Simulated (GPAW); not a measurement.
# Cost against accuracy in the optics of SiAu3

How far do the settings move the optical read-outs of SiAu3?

Method: DFT, LDA, plane-wave PAW (GPAW data sets), scalar-relativistic, RPA, optical limit, in GPAW 26.7.0.

**1. The structure**

Symmetry: Fm-3m, No. 225, cubic system. Conventional cell: a = 6.571 Å, b = 6.571 Å, c = 6.571 Å, α = 90.00°, β = 90.00°, γ = 90.00°. Nearest to Au lie 8 Au at 2.85 Å. Nearest to Au lie 4 Si at 2.85 Å and 4 Au at 2.85 Å. Si has 8 Au at 2.85 Å nearest. Farther neighbours are not listed.

**2. Ground state**

First the ground state: is it a metal or has it a gap?

This step: DFT, LDA, plane-wave PAW (GPAW data sets), scalar-relativistic, ground state (GPAW 26.7.0).

Contents of gs.py:

```python
from ase import Atoms
from ase.dft.bandgap import bandgap
from gpaw import GPAW, PW, FermiDirac

atoms = Atoms(['Au', 'Au', 'Au', 'Si'],
              cell=[[0.00000000, 3.28573400, 3.28573400],
                    [3.28573400, 0.00000000, 3.28573400],
                    [3.28573400, 3.28573400, 0.00000000]],
              scaled_positions=[[0.50000000, 0.50000000, 0.50000000],
                                [0.75000000, 0.75000000, 0.75000000],
                                [0.25000000, 0.25000000, 0.25000000],
                                [0.00000000, 0.00000000, 0.00000000]],
              pbc=[True, True, True])
atoms.calc = GPAW(mode=PW(400), xc='LDA', kpts={'size': (6, 6, 6), 'gamma': True},
                  occupations=FermiDirac(0.05), maxiter=150, txt='gs.txt')
print('energy (eV)', atoms.get_potential_energy())
print('Fermi level (eV)', atoms.calc.get_fermi_level())
print('valence electrons', atoms.calc.get_number_of_electrons())
print('gap (eV)', bandgap(atoms.calc, output=None)[0])
print('direct gap (eV)', bandgap(atoms.calc, direct=True, output=None)[0])
atoms.calc.write('gs.gpw')
```

Launch:

```
OMP_NUM_THREADS=1 python gs.py
```

Numbers of over 12 decimals in the logs are rounded to 6 here.

The log of the run:

```text
__  _  _
 | _ |_)|_||  |
 |__||  | ||/\| - 26.7.0

Versions:
  Python: 3.12.14
  ASE:    3.29.0
  Numpy:  2.5.5
  Scipy:  1.18.1
  Libxc:  7.0.0

Input parameters:
  mode=PW(ecut=400.0),
  kpts=MonkhorstPack(size=(6, 6, 6), gamma=True),
  maxiter=150,
  occupations=Occupations(name='fermi-dirac', width=0.05, fixmagmom=False),
  xc=XC(name='LDA')

Diagonalizing LCAO Hamiltonian
Converting LCAO to pw mode

[...]
|          0 |        -2.183 |     2.000 |
|        ... |               |           |
|          9 |         5.439 |     2.000 |
|         10 |         5.439 |     2.000 |
[...]
|         24 |        15.069 |     0.000 |
|        ... |               |           |
|         26 |        15.069 |     0.000 |

No gap
No difference between direct/indirect transitions

--- standard output ---
energy (eV) -18.280252
Fermi level (eV) 9.101300
valence electrons 37.0
gap (eV) 0.0
direct gap (eV) 0.0
[key lines of the parts left out:]
Converged in 9 steps
Free energy:     -18.286697
dipole moment: (-14.478739, -14.478739, -14.478739)  # |e|*Ang
```

It took 8.9 s on 1 thread of Intel Xeon 6975P-C (Granite Rapids), shared host; peak memory 0.16 GiB.

This step gave:

| Item | Value |
| --- | --- |
| energy | -18.28 eV |
| Fermi energy | 9.101 eV |
| electrons | 37 |

There are states at the Fermi level within the smearing, so the occupations stay smeared and the carriers get a Drude term.

**3. Bands for the response**

The response needs many more empty bands than the density does.

This step: DFT, LDA, plane-wave PAW (GPAW data sets), scalar-relativistic, bands at fixed density (GPAW 26.7.0).

Contents of nscf.py:

```python
from ase.dft.bandgap import bandgap
from gpaw import GPAW, FermiDirac

calc = GPAW('gs.gpw').fixed_density(kpts={'size': (8, 8, 8), 'gamma': True}, nbands=41, convergence={'bands': 35},
                                    occupations=FermiDirac(0.05), txt='nscf.txt')
print('gap (eV)', bandgap(calc, output=None)[0])
print('direct gap (eV)', bandgap(calc, direct=True, output=None)[0])
calc.write('full.gpw', mode='all')
```

Launch:

```
OMP_NUM_THREADS=1 python nscf.py
```

The log of the run:

```text
Diagonalizing LCAO Hamiltonian
Converting LCAO to pw mode
convergence criteria:
- Maximum integral of absolute [eigenst]ate change: 4e-08 eV^2 / valence electron
maximum number of iterations: 150

SCF iterations
|iter     |      energy | eigst |  dens |
|iter:   1||             | +2.41 |       |
|iter:   2||             | +1.22 |       |
|iter:   3||             | +0.36 |       |
[...]
|iter:  12||             | -6.42 |       |
|iter:  13||             | -7.00 |       |
|iter:  14||             | -7.57c|       |
SCF steps: 14
  __  _  _
 | _ |_)|_||  |
 |__||  | ||/\| - 26.7.0

Versions:
  Python: 3.12.14
  ASE:    3.29.0
  Numpy:  2.5.5
  Scipy:  1.18.1
  Libxc:  7.0.0

Input parameters:
  mode=PW(ecut=400.0),
  convergence={'bands': 35},
  gpts=array([24, 24, 24]),
  kpts=MonkhorstPack(size=(8, 8, 8), gamma=True),
  maxiter=150,
  nbands=41,
  occupations=Occupations(name='fermi-dirac', width=0.05, fixmagmom=False),
  parallel={},
  xc=XC(name='LDA')

--- standard output ---
gap (eV) 0.0
direct gap (eV) 0.0
```

Elapsed: 28 s, on 1 thread; peak memory 0.19 GiB.

**4. Dielectric function, RPA**

Transitions between filled and empty bands, summed over the zone, give the optical response, so mesh, band count and broadening shape it.

The induced potential is part of this response.

This step: DFT, LDA, plane-wave PAW (GPAW data sets), scalar-relativistic, RPA, optical limit (GPAW 26.7.0).

Contents of df.py:

```python
from gpaw.response.df import DielectricFunction

df = DielectricFunction('full.gpw', frequencies={'type': 'nonlinear', 'domega0': 0.03, 'omega2': 8},
                        ecut=80,
                        eta=0.1,
                        nbands=35,
                        rate=0.1,
                        txt='df.txt')
for direction in ['x']:
    df.get_dielectric_function(xc='RPA', direction=direction, filename=f'df_{direction}.csv')
```

Launch:

```
OMP_NUM_THREADS=1 python df.py
```

The log of the run:

```text
Using integrator: PointIntegrator
NonLinearFrequencyDescriptor(from 0.000 to 30.069 eV, 393 points)
Nonperiodic BCs:  [False False False]
Using integrator: PointIntegrator
NonLinearFrequencyDescriptor(from 0.000 to 30.069 eV, 393 points)
Nonperiodic BCs:  [False False False]
Using integrator: PointIntegrator

Calculating chi0 body with:
    Ground state adapter containing:
    Number of spins: 1
    Number of kpoints: 512
    Number of irreducible kpoints: 29
    Number of completely occupied states: 17
    Number of partially occupied states: 20

[...]
Integral kind: spectral function wings

Calculating drude chi0 with:
    Number of frequency points:393
    Plasma frequency decay rate: 0.1 eV

    Ground state adapter containing:
    Number of spins: 1
    Number of kpoints: 512
    Number of irreducible kpoints: 29
    Number of completely occupied states: 17
    Number of partially occupied states: 20

Symmetries of q_c:
    Direct symmetries (Uq -> q): 48
    Indirect symmetries (TUq -> q): 0
In total 48 allowed symmetries.

29 groups of equivalent kpoints. 94.3359375% reduction.

Integral kind: intraband
Plasma frequency:
[[3.09-0.j 0.  +0.j 0.  +0.j]
 [0.  +0.j 3.09-0.j 0.  +0.j]
 [0.  +0.j 0.  +0.j 3.09-0.j]]
```

Run time: 8.8 s. Hardware: 1 thread; peak memory 0.47 GiB.

The Im ε, E ∥ x has structure finer than the step of the table below, so its rows give means over 0.5 eV, whole bins alone (the curve runs from 0.305 to 15.1 eV). Peaks (eV: height): 0.75: 142, 1.59: 46.6.

Sum at mesh points, not converged in k. The Im ε, E ∥ x by photon energy; means over each step:

| photon energy (eV) | Im ε, E ∥ x |
| --- | --- |
| 1.0 | 88.7 |
| 1.5 | 37.9 |
| 2.0 | 24.9 |
| 2.5 | 19.8 |
| 3.0 | 11.2 |
| 3.5 | 10.9 |
| 4.0 | 8.41 |
| 4.5 | 6.36 |
| 5.0 | 6.16 |
| 5.5 | 5.54 |
| 6.0 | 4.98 |
| 6.5 | 4.09 |
| 7.0 | 4.13 |
| 7.5 | 3.49 |
| 8.0 | 2.97 |
| 8.5 | 2.33 |
| 9.0 | 1.99 |
| 9.5 | 1.67 |
| 10.0 | 1.40 |
| 10.5 | 1.32 |
| 11.0 | 1.11 |
| 11.5 | 1.47 |
| 12.0 | 1.29 |
| 12.5 | 1.23 |
| 13.0 | 1.17 |
| 13.5 | 1.02 |
| 14.0 | 1.06 |
| 14.5 | 1.07 |

**5. Carrier damping, 0.01 eV**

The Drude term's damping is changed.

Edit df.py of step 4 so:

```diff
@@ -6,3 +6,3 @@
                         nbands=35,
-                        rate=0.1,
+                        rate=0.01,
                         txt='df.txt')
```

Launch:

```
OMP_NUM_THREADS=1 python df.py
```

The log of the run:

```text
Using integrator: PointIntegrator
NonLinearFrequencyDescriptor(from 0.000 to 30.069 eV, 393 points)
Nonperiodic BCs:  [False False False]
Using integrator: PointIntegrator
NonLinearFrequencyDescriptor(from 0.000 to 30.069 eV, 393 points)
Nonperiodic BCs:  [False False False]
Using integrator: PointIntegrator

Calculating chi0 body with:
    Ground state adapter containing:
    Number of spins: 1
    Number of kpoints: 512
    Number of irreducible kpoints: 29
    Number of completely occupied states: 17
    Number of partially occupied states: 20

[...]
Integral kind: spectral function wings

Calculating drude chi0 with:
    Number of frequency points:393
    Plasma frequency decay rate: 0.01 eV

    Ground state adapter containing:
    Number of spins: 1
    Number of kpoints: 512
    Number of irreducible kpoints: 29
    Number of completely occupied states: 17
    Number of partially occupied states: 20

Symmetries of q_c:
    Direct symmetries (Uq -> q): 48
    Indirect symmetries (TUq -> q): 0
In total 48 allowed symmetries.

29 groups of equivalent kpoints. 94.3359375% reduction.

Integral kind: intraband
Plasma frequency:
[[3.09-0.j 0.  +0.j 0.  +0.j]
 [0.  +0.j 3.09-0.j 0.  +0.j]
 [0.  +0.j 0.  +0.j 3.09-0.j]]
```

The job ended after 8.8 s (1 thread; peak memory 0.47 GiB).

The Im ε has structure finer than the step of the table below, so its rows give means over 0.5 eV, whole bins alone (the curve runs from 0.305 to 15.1 eV). Peaks (eV: height): base run 0.75: 142, 1.59: 46.6; carrier damping, 0.01 eV 0.75: 138, 1.59: 46.2.

The runs together. Table of Im ε by photon energy; means over each step:

| photon energy (eV) | base run | carrier damping, 0.01 eV |
| --- | --- | --- |
| 1.0 | 88.7 | 86.8 |
| 1.5 | 37.9 | 37.4 |
| 2.0 | 24.9 | 24.6 |
| 2.5 | 19.8 | 19.7 |
| 3.0 | 11.2 | 11.2 |
| 3.5 | 10.9 | 10.8 |
| 4.0 | 8.41 | 8.39 |
| 4.5 | 6.36 | 6.34 |
| 5.0 | 6.16 | 6.15 |
| 5.5 | 5.54 | 5.53 |
| 6.0 | 4.98 | 4.97 |
| 6.5 | 4.09 | 4.08 |
| 7.0 | 4.13 | 4.13 |
| 7.5 | 3.49 | 3.48 |
| 8.0 | 2.97 | 2.97 |
| 8.5 | 2.33 | 2.32 |
| 9.0 | 1.99 | 1.98 |
| 9.5 | 1.67 | 1.67 |
| 10.0 | 1.40 | 1.40 |
| 10.5 | 1.32 | 1.32 |
| 11.0 | 1.11 | 1.11 |
| 11.5 | 1.47 | 1.47 |
| 12.0 | 1.29 | 1.29 |
| 12.5 | 1.23 | 1.23 |
| 13.0 | 1.17 | 1.17 |
| 13.5 | 1.02 | 1.02 |
| 14.0 | 1.06 | 1.06 |
| 14.5 | 1.07 | 1.07 |

**6. Local-field cutoff, 130 eV**

Local fields come from the short-wavelength part of the response; the cutoff sets how many plane waves describe it.

Contents of df.py:

```python
from gpaw.response.df import DielectricFunction

df = DielectricFunction('full.gpw', frequencies={'type': 'nonlinear', 'domega0': 0.03, 'omega2': 8},
                        ecut=130,
                        eta=0.1,
                        nbands=35,
                        rate=0.1,
                        txt='df.txt')
for direction in ['x']:
    df.get_dielectric_function(xc='RPA', direction=direction, filename=f'df_{direction}.csv')
```

Launch:

```
OMP_NUM_THREADS=1 python df.py
```

The log of the run:

```text
Using integrator: PointIntegrator
NonLinearFrequencyDescriptor(from 0.000 to 30.069 eV, 393 points)
Nonperiodic BCs:  [False False False]
Using integrator: PointIntegrator
NonLinearFrequencyDescriptor(from 0.000 to 30.069 eV, 393 points)
Nonperiodic BCs:  [False False False]
Using integrator: PointIntegrator

Calculating chi0 body with:
    Ground state adapter containing:
    Number of spins: 1
    Number of kpoints: 512
    Number of irreducible kpoints: 29
    Number of completely occupied states: 17
    Number of partially occupied states: 20

[...]
Integral kind: spectral function wings

Calculating drude chi0 with:
    Number of frequency points:393
    Plasma frequency decay rate: 0.1 eV

    Ground state adapter containing:
    Number of spins: 1
    Number of kpoints: 512
    Number of irreducible kpoints: 29
    Number of completely occupied states: 17
    Number of partially occupied states: 20

Symmetries of q_c:
    Direct symmetries (Uq -> q): 48
    Indirect symmetries (TUq -> q): 0
In total 48 allowed symmetries.

29 groups of equivalent kpoints. 94.3359375% reduction.

Integral kind: intraband
Plasma frequency:
[[3.09-0.j 0.  -0.j 0.  -0.j]
 [0.  -0.j 3.09-0.j 0.  -0.j]
 [0.  -0.j 0.  -0.j 3.09-0.j]]
```

The job ended after 18 s (1 thread; peak memory 1.4 GiB).

The Im ε has structure finer than the step of the table below, so its rows give means over 0.5 eV, whole bins alone (the curve runs from 0.305 to 15.1 eV). Peaks (eV: height): base run 0.75: 142, 1.59: 46.6; local-field cutoff, 130 eV 0.75: 142, 1.59: 46.5.

The runs together. The Im ε by photon energy; means over each step:

```csv
photon energy (eV),base run,"local-field cutoff, 130 eV"
1.0,88.7,88.8
1.5,37.9,37.8
2.0,24.9,24.8
2.5,19.8,19.7
3.0,11.2,11.2
3.5,10.9,10.9
4.0,8.41,8.40
4.5,6.36,6.35
5.0,6.16,6.15
5.5,5.54,5.54
6.0,4.98,4.98
6.5,4.09,4.09
7.0,4.13,4.13
7.5,3.49,3.48
8.0,2.97,2.96
8.5,2.33,2.32
9.0,1.99,1.97
9.5,1.67,1.67
10.0,1.40,1.40
10.5,1.32,1.31
11.0,1.11,1.10
11.5,1.47,1.45
12.0,1.29,1.28
12.5,1.23,1.22
13.0,1.17,1.17
13.5,1.02,1.02
14.0,1.06,1.05
14.5,1.07,1.06
```

**7. Fewer bands**

Transitions reach only as high as the empty bands summed, and the bands left out also lower the static response.

Edit df.py of step 6 so:

```diff
@@ -3,5 +3,5 @@
 df = DielectricFunction('full.gpw', frequencies={'type': 'nonlinear', 'domega0': 0.03, 'omega2': 8},
-                        ecut=130,
+                        ecut=80,
                         eta=0.1,
-                        nbands=35,
+                        nbands=24,
                         rate=0.1,
```

Launch:

```
OMP_NUM_THREADS=1 python df.py
```

The log of the run:

```text
Using integrator: PointIntegrator
NonLinearFrequencyDescriptor(from 0.000 to 19.088 eV, 321 points)
Nonperiodic BCs:  [False False False]
Using integrator: PointIntegrator
NonLinearFrequencyDescriptor(from 0.000 to 19.088 eV, 321 points)
Nonperiodic BCs:  [False False False]
Using integrator: PointIntegrator

Calculating chi0 body with:
    Ground state adapter containing:
    Number of spins: 1
    Number of kpoints: 512
    Number of irreducible kpoints: 29
    Number of completely occupied states: 17
    Number of partially occupied states: 20

[...]
Integral kind: spectral function wings

Calculating drude chi0 with:
    Number of frequency points:321
    Plasma frequency decay rate: 0.1 eV

    Ground state adapter containing:
    Number of spins: 1
    Number of kpoints: 512
    Number of irreducible kpoints: 29
    Number of completely occupied states: 17
    Number of partially occupied states: 20

Symmetries of q_c:
    Direct symmetries (Uq -> q): 48
    Indirect symmetries (TUq -> q): 0
In total 48 allowed symmetries.

29 groups of equivalent kpoints. 94.3359375% reduction.

Integral kind: intraband
Plasma frequency:
[[3.09-0.j 0.  +0.j 0.  +0.j]
 [0.  +0.j 3.09-0.j 0.  +0.j]
 [0.  +0.j 0.  +0.j 3.09-0.j]]
```

Run time: 6.5 s. Hardware: 1 thread; peak memory 0.43 GiB.

The runs together. Im ε against photon energy; read off at these points:

```
photon energy (eV)  base run  fewer bands
              0.50      44.4         44.1
              0.75       141          141
              1.00      88.4         87.9
              1.50      43.6         42.7
              1.59      46.6         45.9
              2.00      20.0         19.9
              2.50      16.6         16.4
              3.00      11.0         11.1
              3.50      11.7         11.6
              4.00      7.77         7.93
              4.50      7.10         7.19
              5.00      6.09            -
              5.50      5.34            -
              6.00      4.91            -
              6.50      3.96            -
              7.00      4.11            -
              7.50      3.53            -
              8.00      2.92            -
              8.50      2.26            -
              9.00      2.05            -
              9.50      1.64            -
             10.00      1.35            -
             10.50      1.28            -
             11.00      1.05            -
             11.50      1.56            -
             12.00      1.24            -
             12.50      1.17            -
             13.00      1.09            -
             13.50     0.957            -
             14.00      1.05            -
             14.50      1.07            -
             15.00      1.05            -
```

The most distinct maxima of the Im ε (base run) lie at 0.75 and 1.59 eV, the highest at 0.748 eV.

**8. What came out**

The carriers' damping of 0.1 eV is typed, not computed; it shapes the response at the lowest energies. Spin-orbit coupling is left out although heavy atoms are present. The curves end at 15 eV, about where the summed bands run out. In this version of GPAW the matrix elements of the optical limit are incomplete, which can lower ε − 1 by up to a tenth where first-row anions or d states rule, and shift it by more in d metals. GPAW's carrier term has the form −ωp²/(ω + i·rate)², which damps like twice the rate and fails at low energy, so the curves leave the lowest energies out. In the base run the sum runs over mesh points 0.21 Å⁻¹ apart with no interpolation, so peaks are partly noise of the mesh, and the Drude plasma energy, a sum over the Fermi surface, isn't converged.

[Machine, clock and banner lines and Python warnings are left out of the logs.]

[Logs are printed without paths, hosts, clocks, repeated set-up lines and the standing remarks that a program may print on its own settings, such as how far it seeks lower states.]

[Hosts, paths, dates, database ids (printed as entryN), source tags and the programs' standing remarks are cut or masked in the printed files.]
